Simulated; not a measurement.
# How many bands does the GW gap of Sr2Ta2O7 (Cmcm) need?, part 2 of 2

How do accuracy and time trade against each other in G0W0 on Sr2Ta2O7 (Cmcm)?

G0W0 on LDA, plane waves, PAW. Known limits of the many-body steps: not at the basis limit; no spin-orbit coupling; coarse k mesh.

So far. Step 5 (Changing the k mesh: 2×2×2 mesh, 429 empty bands …): Against the run with 4×4×2 mesh, 429 empty bands, screening to 72 eV, the gap moves by −0.02 eV. A band edge is found at another k point on this mesh. Step 6 (Changing the frequency model: 4×4×2 mesh, 429 empty …): Against the run with 4×4×2 mesh, 429 empty bands, screening to 72 eV, the gap moves by +0.03 eV.

## Step 7: Changing the files: 4×4×2 mesh, 429 empty bands, screening to 72 eV, hard PAW files

Other atomic data (hard PAW) test the pseudisation: the cutoff goes from 420 to 930 eV and the valence electrons from 176 to 232, which opens shells that were frozen.

Input file input.yaml:

```yaml
crystal:
  lattice:
    - [1.98040119, -13.6865885, 0.0]
    - [1.98040119, 13.6865885, 0.0]
    - [0.0, 0.0, 5.7114251]
  atoms:
    - { symbol: Sr, position: [0.28630084, 0.71369916, 0.75] }
    - { symbol: Sr, position: [0.71369916, 0.28630084, 0.25] }
    - { symbol: Sr, position: [0.44684556, 0.55315444, 0.25] }
    - { symbol: Sr, position: [0.55315444, 0.44684556, 0.75] }
    - { symbol: Ta, position: [0.84052799, 0.15947201, 0.25] }
    - { symbol: Ta, position: [0.15947201, 0.84052799, 0.75] }
    - { symbol: Ta, position: [0.94508996, 0.05491004, 0.75] }
    - { symbol: Ta, position: [0.05491004, 0.94508996, 0.25] }
    - { symbol: O, position: [0.0, 0.0, 0.0] }
    - { symbol: O, position: [0.0, 0.0, 0.5] }
    - { symbol: O, position: [0.54672489, 0.45327511, 0.25] }
    - { symbol: O, position: [0.45327511, 0.54672489, 0.75] }
    - { symbol: O, position: [0.90089705, 0.09910295, 0.0081092] }
    - { symbol: O, position: [0.09910295, 0.90089705, 0.9918908] }
    - { symbol: O, position: [0.09910295, 0.90089705, 0.5081092] }
    - { symbol: O, position: [0.90089705, 0.09910295, 0.4918908] }
    - { symbol: O, position: [0.79384552, 0.20615448, 0.48829209] }
    - { symbol: O, position: [0.20615448, 0.79384552, 0.51170791] }
    - { symbol: O, position: [0.20615448, 0.79384552, 0.98829209] }
    - { symbol: O, position: [0.79384552, 0.20615448, 0.01170791] }
    - { symbol: O, position: [0.35098329, 0.64901671, 0.25] }
    - { symbol: O, position: [0.64901671, 0.35098329, 0.75] }
kpoints:
  mp_grid: { grid: [4, 4, 2] }
hamiltonian:
  xc: lda
  pseudopotentials: { kind: paw, source: dft }
scf:
  occupations: { method: fixed }
gw:
  n_empty_bands: 429
  ecut_chi: 72
  qp_bands: [v4, c4]
  qp_kpoints: band_edges
  screening: { model: contour_deformation }
```

The run is started by

```sh
dft run input.yaml --threads 24 --pin off --max-ram 82944MiB --backend cuda --events-out ev --progress --plain --runs-dir out --devices 1 --max-vram 78GiB
```

Numbers of over 12 decimals in the logs are rounded to 6 here.

The program printed:

```text
GPUs: using 1 of 1 available (devices: 1).
[...]
Crystal: 22 atoms, lattice volume = 309.616 Å³
Basis set: ecut = 930 eV, 19921 PW (Γ)
Bands: 140, of which v1, the nominal top of the filled ones, is band 116 counted from 1 (115 counted from 0)
Symmetry: 8 space group operations
[...]
k-points: 14 of 32
[...]
7   118     13.9068   -14.7032    -4.4615   -20.8472  0.7817    15.6347    15.5892  root
     7   119     14.0710   -14.6398    -4.5441   -20.8976  0.7801    15.8354    15.7847  root
[...]
13   117     12.2064   -14.0073    -3.9954   -19.5385  0.7995    13.7698    13.7423  root
    13   118     12.2064   -14.0073    -3.9954   -19.5385  0.7995    13.7698    13.7423  root
    13   119     12.7294   -13.8868    -4.1793   -19.6581  0.7958    14.3539    14.3213  root
    13   120     12.7294   -13.8868    -4.1793   -19.6581  0.7958    14.3539    14.3213  root
[key lines of the parts left out:]
SCF converged after 13 iterations
```

Elapsed: 80 s, on 1 × NVIDIA GB200 (shared by 2 runs) with 24 threads of Arm Neoverse V2, shared host; peak memory 6.4 GiB; 3.1 min of CPU time.

This step gave:

| Property | Result |
| --- | --- |
| bands summed | 545 |
| RPA ε∞ on this mesh (eigenvalues) | 4.172, 4.520, 4.766 |
| plane waves in the screening matrix | 427 |
| G0W0 gap on the mesh | 4.620 eV |
| k of the valence top | 0, 0, 0 |
| k of the conduction bottom | 0, 0, 0 |
| starting gap on the mesh | 2.899 eV |
| least direct G0W0 gap on the computed points | 4.620 eV |

Against the run with 4×4×2 mesh, 429 empty bands, screening to 72 eV, the gap moves by +0.03 eV.

## Step 8: Side by side

Times are wall times on 1 × NVIDIA GB200 (shared by 2 runs) with 24 threads of Arm Neoverse V2, shared host, good to a factor of about two.

| mesh | files | frequency | bands summed | cutoff (eV) | start (eV) | G0W0 (eV) | time | host memory (GiB) |
| --- | --- | --- | --- | --- | --- | --- | --- | --- |
| 4×4×2 | default PAW | contour deformation | 239 | 36 | 2.893 | 4.928 | 13 s | 1.9 |
| 4×4×2 | default PAW | contour deformation | 517 | 72 | 2.893 | 4.592 | 29 s | 2.8 |
| 4×4×2 | default PAW | contour deformation | 1012 | 120 | 2.893 | 4.584 | 65 s | 4.6 |
| 2×2×2 | default PAW | contour deformation | 517 | 72 | 2.889 | 4.570 | 6.3 s | 2.0 |
| 4×4×2 | default PAW | plasmon pole | 517 | 72 | 2.893 | 4.619 | 36 s | 3.6 |
| 4×4×2 | hard PAW | contour deformation | 545 | 72 | 2.899 | 4.620 | 80 s | 6.4 |

The parts of the quasiparticle energy at the two band edges (eV; QP = start + Σx + Σc − Vxc):

| run | edge | start | Σx | Σc | Vxc | Z | QP |
| --- | --- | --- | --- | --- | --- | --- | --- |
| 239 bands | valence top | 7.97 | -25.91 | 4.82 | -20.92 | 0.76 | 7.81 |
| 239 bands | conduction bottom | 10.87 | -13.31 | -3.62 | -18.80 | 0.81 | 12.74 |
| 517 bands | valence top | 7.97 | -25.91 | 4.77 | -20.92 | 0.75 | 7.76 |
| 517 bands | conduction bottom | 10.87 | -13.31 | -4.00 | -18.80 | 0.81 | 12.35 |
| 1012 bands | valence top | 7.97 | -25.91 | 4.53 | -20.92 | 0.74 | 7.52 |
| 1012 bands | conduction bottom | 10.87 | -13.31 | -4.26 | -18.80 | 0.80 | 12.10 |

## Step 9: Summary of results

```yaml
239_bands_36_ev: 4.928 eV
517_bands_72_ev: 4.592 eV
1012_bands_120_ev: 4.584 eV
estimated_limit_in_bands_and_cutoff: 4.58 eV
mesh_and_start: 4×4×2, LDA
```

**Reading.** A line in one over the bands through the two highest rungs gives 4.58 eV, −0.01 eV from the top rung; the pair below gives 4.30 eV, so the series converges faster than that law. The rungs stand 0.35 eV (239 bands), 0.02 eV (517 bands) and 0.01 eV (1012 bands) from it. From 239 to 1012 bands the gap moves by −0.34 eV while the time grows 5.0-fold. Σc changes by −0.30 eV at the valence top and −0.64 eV at the conduction bottom, so the conduction edge carries most of the change. On the 2×2×2 mesh in place of 4×4×2 the gap differs by −0.02 eV, of which −0.004 eV is already in the start. The plasmon-pole model gives +0.03 eV against contour deformation, 2 % of the correction, and saved no time in this program. Hard PAW files move the gap by +0.03 eV at equal bands and cutoff, +0.01 eV of it in the start. The cheapest rung within 0.1 eV of this estimate is that with 517 bands (29 s). The 4×4×2 mesh is coarse for this cell (its supercell is 11 Å along the shortest edge). The RPA ε∞ on it, from the LDA start, is 4.12, 4.46 and 4.70; such meshes misread the long-range screening, most where the gap is narrow. The many-body steps are scalar-relativistic: spin-orbit coupling is not in them.

[Paths, hosts, dates, memory and timing lines, banners, echoed tables and standing remarks are left out of the program output.]

[Logs are printed without paths, hosts, clocks, repeated set-up lines and the standing remarks that a program may print on its own settings, such as how far it seeks lower states.]

[Runs of the session that timed out or met a known fault of the program may be left out.]

[Cells called generated may have been cut or substituted from an entry of the Crystallography Open Database or the Materials Project.]

[Hosts, paths, dates, database ids (printed as entryN), source tags and the programs' standing remarks are cut or masked in the printed files.]
